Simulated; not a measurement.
# SiO2 (P3_121): Ni_Si, q = +1, part 2 of 2

One charge state (+1) of a substitutional impurity in SiO2 (P3_121), run in a cell of 72 host atoms with 1 Si taken out and 1 Ni put in.

Plane-wave PAW DFT, r2SCAN; relaxation and single points of a defect supercell at fixed charge in a uniform background.

So far: Starting point; Geometry, r2SCAN.

### 3. Single point

Level of this step: plane-wave PAW DFT, r2SCAN; single point of a charged defect supercell on the structure relaxed with r2SCAN; PAW set soft_1.

The relaxed structure is kept and the sampling changed to a 2×2×2 shifted mesh. This run also reports how far each state near the gap is spread, and the spin density at the nuclei.

The sampling is now a 2×2×2 shifted mesh.

The input, qp1_M3.point/input.yaml:

```yaml
crystal:
  checkpoint: "../qp1_M3.relax.run"
  host: checkpoint
total_charge: 1
basis:
  ecutwfc: 500
  xc_grid: 2
hamiltonian:
  xc: r2scan
  pseudopotentials: { kind: paw, paw: { folder: soft_1 } }
kpoints:
  mp_grid: { grid: [2, 2, 2], shift: [0.5, 0.5, 0.5] }
magnetization:
  spin_polarized: true
  initial_magnetization: 3
  spin_locking: { lock_magnetization: hard }
scf:
  occupations: { method: fermi_dirac, width: 0.01 }
  max_iter: 80
output:
  forces: true
  eigenvalues: true
  charged_corrections:
    epsilon: [2.49, 2.49, 2.52]
    static_epsilon: [4.64, 4.64, 4.86]
    defect_position: [0.265514, 0.265514, 0.5]
  eigenstates: { localisation: true }
  populations: true
  efg: {}
checkpoint:
  read: "../qp1_M3.relax.run"
  write: "../qp1_M3.point.run"
  compress: false
  write_wavefunctions: false
  write_every: 100000
```

On the command line:

```
$ dft run input.yaml --threads 4 --pin off --max-ram 15073MiB --backend cpu --events-out ev --progress --plain --runs-dir out
```

Numbers of over 12 decimals in the logs are rounded to 6 here.

Log:

```text
[...]
crystal.checkpoint: the structure is that of <dir>, a `relax` run, at its step 7: its result, under r2scan at a charge of 1 e; 72 atoms read, 1 with a starting moment; crystal.structure_sha256 for this input is
[...]
Crystal: 72 atoms, lattice volume = 908.797 Å³
Basis set: ecut = 500 eV, 23025 PW (Γ), exchange–correlation on 144×144×160 points (8 copies of the dense FFT grid, shifted against one another)
Bands: 272, of which v1, the nominal top of the filled ones, is band 199 counted from 1 (198 counted from 0)
Symmetry: 1 space group operations
[...]
k-points: 4 of 8 (time reversal used)
[...]
Stability of the state it starts from, as read at its close in the collinear treatment: not read, because the mixer in use, unlike msr1, does not test its closes by its own steps (another_mixer); its run was given moments
Starting moments: Σ|m| = 3 μB on 1 of 72 sites; this step starts from the density that it was given
[...]
SCF iter  10: F=-47921.861039 eV  HF=-47921.861039 eV  |F-HF|=5.59e-8  |Δ(HF+E_count)|=   1.05e-7  Δρ=9.14e-7 (↑9.14e-7 ↓6.97e-7)  dr2=6.21e-9  dr2_τ=1.21e-10  dr2_m=2.23e-9  M=3.000 μB ∫|m|=3.177 μB  ethr=3.80e-12  ⟨swp⟩=3.0  Hψ=5333  notcnv=0
SCF 1 converged in 10 iterations: F = -47921.861039 eV  dr2 = 6.21e-9
[...]
this state was not tested for a lower state beside it, because the mixer in use, unlike msr1, does not test its closes by its own steps (another_mixer; see scf.mixing.algorithm and scf.lower_state_search)
SCF converged after 10 iterations
Magnetization: 3.0000 μB (200.0000 up, 197.0000 down)
Absolute magnetization: 3.1772 μB (∫|ρ↑−ρ↓|, with the PAW one-centre terms)
[...]
Per-site moments (μB) at R_I (Å): [(-2.736131412748868e-5, 0.665627), (0.000662869, 0.661518), (-1.0563347885161098e-5, 0.663935), [... 69 left out ...]
Free energy (F): -47921.861039 eV
[...]
Internal energy: -47921.861039 eV  (E = F + TS)
E sigma→0 (E₀):  -47921.861039 eV
Entropy (-TS):   -0.000000 eV (-0.000 meV/atom)
Fermi energy:    2.250385 (↑ 2.286631, ↓ 2.247896) eV
[...]
--- Forces (eV/Å), atoms counted from 1 ---
  atom   1  Si    -0.00055033    -0.00263507    -0.00155738
  atom   2  Si     0.01382900     0.00857735    -0.00027130
  [... 1 atom left out ...]
  atom   4  O     -0.00965415    -0.00515868    -0.01353114
  [... 4 atoms left out ...]
  atom   9  O      0.00900383     0.00213452    -0.00705213
  atom  10  Ni    -0.00934200     0.00237368     0.00649407
  [... 1 atom left out ...]
  atom  12  Si     0.00822907     0.01988655    -0.00016191
  [... 1 atom left out ...]
  atom  14  O     -0.01038305    -0.00082753     0.00026872
  [... 1 atom left out ...]
  atom  16  O      0.00713670    -0.00099779     0.00810309
  [... 13 atoms left out ...]
  atom  30  Si     0.01108797     0.00306000    -0.00289782
  [... 7 atoms left out ...]
  atom  38  Si    -0.00094034     0.00235429     0.00984174
  [... 6 atoms left out ...]
  atom  45  O     -0.00087543    -0.00113683     0.00066403
  [... 27 atoms left out ...]
  max |Σ_I F_I| component: 6.05e-4 eV/Å
--- PAW observables at the nuclei: V_zz in 10²¹ V/m², potentials from the cell's mean, atoms counted from 1 ---
  [... 2 lines on atoms farther from the defect left out ...]
  atom   2  Si V_zz =    +1.674111   η = 0.5333   by run symmetry: allowed
            electrostatic potential = -1353.947329 V   contact ρ = 12845.558420 e/Å³   contact ρ_s (e/Å³): all electrons -0.020062, valence -0.018435
  [... 2 lines on atoms farther from the defect left out ...]
  atom   4  O  V_zz =    +7.992920   η = 0.4175   by run symmetry: allowed
[...]
atom   9  O  V_zz =    +8.433749   η = 0.8335   by run symmetry: allowed
[...]
atom  10  Ni V_zz =    -6.503100   η = 0.4678   by run symmetry: allowed
[...]
atom  12  Si V_zz =    +1.677386   η = 0.5295   by run symmetry: allowed
[...]
atom  14  O  V_zz =    +8.468031   η = 0.8301   by run symmetry: allowed
[...]
atom  16  O  V_zz =    +7.935540   η = 0.4364   by run symmetry: allowed
[...]
atom  30  Si V_zz =    +2.278143   η = 0.5356   by run symmetry: allowed
[...]
atom  38  Si V_zz =    +2.301567   η = 0.5311   by run symmetry: allowed
[...]
atom  45  O  V_zz =    +9.025629   η = 0.2262   by run symmetry: allowed
[...]
F Makov-Payne    = n/a  (the rows are of the electrons' constant alone; dft place-levels tells what screens the charge)
[...]
--- Band table (eV; the first three rows and the last of 8) ---
[...]
[... further k-points left out ...]
--- Löwdin populations: 72 sites ---
  site symbol       q [e]    m [muB]
     0     Si      2.1927    -0.0002
     1     Si      2.2053    -0.0077
  [... 1 atom left out ...]
     3      O      6.6388     0.3845
  [... 4 atoms left out ...]
     8      O      6.6331     0.3321
     9     Ni     16.4632     1.3693
  [... 1 atom left out ...]
    11     Si      2.2053    -0.0079
  [... 1 atom left out ...]
    13      O      6.6337     0.3296
  [... 1 atom left out ...]
    15      O      6.6380     0.3867
  [... 13 atoms left out ...]
    29     Si      2.2013    -0.0061
  [... 7 atoms left out ...]
    37     Si      2.2013    -0.0062
  [... 6 atoms left out ...]
    44      O      6.7768     0.0121
  [... 27 atoms left out ...]
  spilling = 0.012929 (of n_electrons = 397.000000)
```

Elapsed: 4.9 min, on 4 threads of Arm Neoverse V1, shared host; peak memory 6.4 GiB; 19 min of CPU time.

In the SCF lines HF is the Harris–Foulkes energy and dr2 the Hartree energy of the density residual, in eV; the loop may stop once dr2 is under the threshold and the program's other checks hold. Hψ counts applications of the Hamiltonian.

Under r2SCAN at a 2×2×2 shifted mesh the largest force component on this structure is 0.03 eV/Å.

States next to the filling edge at the first k-point, on the run's own zero (eigenstates.tsv). The participation number counts the atoms that a state is spread over, of 72; bands count from 0.

```csv
spin,band,energy (eV),occupation,participation,largest share on,share
down,191,1.917,1.00,39.6,Ni10,0.06
down,192,1.977,1.00,34.6,O61,0.06
down,193,1.994,1.00,33.8,O25,0.07
down,194,2.035,1.00,32.5,O18,0.06
down,195,2.053,1.00,35.8,O63,0.06
down,196,2.066,1.00,29.6,O58,0.07
down,197,2.420,0.00,6.5,Ni10,0.30
down,198,3.152,0.00,3.3,Ni10,0.52
down,199,3.472,0.00,3.3,Ni10,0.51
down,200,3.776,0.00,3.3,Ni10,0.52
down,201,9.535,0.00,67.1,O16,0.02
up,194,1.913,1.00,34.1,O72,0.07
up,195,1.962,1.00,30.7,O61,0.07
up,196,1.977,1.00,33.3,O36,0.06
up,197,2.032,1.00,32.2,O18,0.06
up,198,2.045,1.00,33.3,O68,0.06
up,199,2.067,1.00,30.0,O63,0.06
up,200,2.498,0.00,5.7,Ni10,0.33
up,201,9.500,0.00,65.8,O16,0.02
up,202,10.203,0.00,52.9,O4,0.04
up,203,10.235,0.00,56.6,O40,0.03
up,204,10.427,0.00,62.3,O5,0.03
```

Under r2SCAN at the first k-point of a 2×2×2 shifted mesh, the highest filled state is spin up, spread over 30 of 72 atoms, and the lowest empty one, 0.35 eV above it, is spin down, spread over 7 of 72 atoms.

Löwdin populations of the atoms near the centre, and their excess over far atoms of the same element, which can also hold differences between inequivalent host sites (the log counts sites from 0):

```csv
atom,distance from the centre (Å),electrons,excess
Ni10,0.01,16.463,-
O14,1.74,6.634,-0.152
O9,1.74,6.633,-0.152
O4,1.74,6.639,-0.146
O16,1.75,6.638,-0.147
Si2,3.10,2.205,0.013
Si12,3.11,2.205,0.013
Si30,3.18,2.201,0.009
```

The largest moments in the atoms' spheres: Ni10 1.47, O16 0.27, O4 0.27, O9 0.23, O14 0.23, O17 0.03 μB.

Isotropic hyperfine couplings from the contact spin densities (Fermi contact term with core polarisation, no dipolar part), the largest:

```csv
atom,isotope,distance from the centre (Å),contact spin density (e/Å³),A (MHz)
Ni10,61Ni,0.01,-2.09,41.2
O14,17O,1.74,0.833,-25.0
O9,17O,1.74,0.833,-24.9
O16,17O,1.75,0.777,-23.3
O4,17O,1.74,0.774,-23.2
Si30,29Si,3.18,0.0419,-1.8
Si38,29Si,3.18,0.0403,-1.8
Si12,29Si,3.11,-0.0215,0.9
Si2,29Si,3.10,-0.0201,0.9
O17,17O,3.95,0.0288,-0.9
```

From the caveats of place-levels on the r2SCAN run of this state at a 2×2×2 shifted mesh, each cut to its opening words:

- charge +1 (3 μB): its alignment with the host at atomic sites is doubtful: the mean over the far sites moves by +0.0515 eV from their farther parts to their nearer, more than [...]
- charge +1 (3 μB): its displacements don't fall off away from the defect: farther atoms stand 0.043 Å off the host's places
- charge +1 (3 μB): flagged: stability check not made

### 4. Results

```yaml
charge: +1
total_moment: 3.00 μB, locked in the input
energy_over_the_lowest_state_of_this_charge_uncorrected: 0.21 eV
energy_gained_in_the_first_finished_relaxation_of_this_state_as_set_up: 4.20 eV, from the randomly displaced start
largest_displacement_from_the_ideal_sites: 0.34 Å
neighbours_of_ni10: O 1.74, O 1.74, O 1.75, O 1.75, Si 3.11, Si 3.11 Å
correction_by_place_levels_image_charge_and_alignment_r2scan: 0.42 eV
move_of_ni10_off_its_site: 0.01 Å
highest_filled_state_at_the_first_k_point: spin up, spread over 30 of 72 atoms
lowest_empty_state_at_the_first_k_point: 0.35 eV above it, spin down, spread over 7 of 72 atoms
largest_moment_in_an_atom_s_sphere: 1.47 μB on Ni10
largest_contact_hyperfine_coupling: 41 MHz (61Ni, Ni10)
```

**Reading.** At charge +1 the cell relaxes by 4.20 eV from its start (a figure that depends in part on that start) in its first finished relaxation; after the last one (r2SCAN) atoms stand up to 0.34 Å from the ideal sites; at the first k-point the highest filled state is spread over 30 of 72 atoms and the lowest empty one lies 0.35 eV above it. place-levels (r2SCAN) holds charge +1 at 5 μB (lowest), 3 μB (0.20 eV over the lowest) and 1 μB (0.36 eV over the lowest), and puts (+1/0) at 0.13 eV above the valence top, with a gap of 6.60 eV. Another run of this charge, with another spin or start, lies 0.21 eV lower under r2SCAN at a 2×2×2 shifted mesh, so this is not the ground state. The energy fell by 4.200 eV from the randomly displaced start; against the sites as typed, O9 ends farthest off, by 0.34 Å, once the mean shift is taken out. Keep in mind: r2SCAN makes the gap too small and tends to spread out bound carriers.

[Logs are printed without paths, hosts, clocks, repeated set-up lines and the standing remarks that a program may print on its own settings, such as how far it seeks lower states.]

[Hosts, paths, dates, database ids (printed as entryN), source tags and the programs' standing remarks are cut or masked in the printed files.]

[A defect's name tells the site on which it was built; relaxed atoms can leave that site.]

[For some hosts the program warned that the k-mesh of the response run may be too coarse for force constants and the static dielectric constant; such warnings are not shown here.]
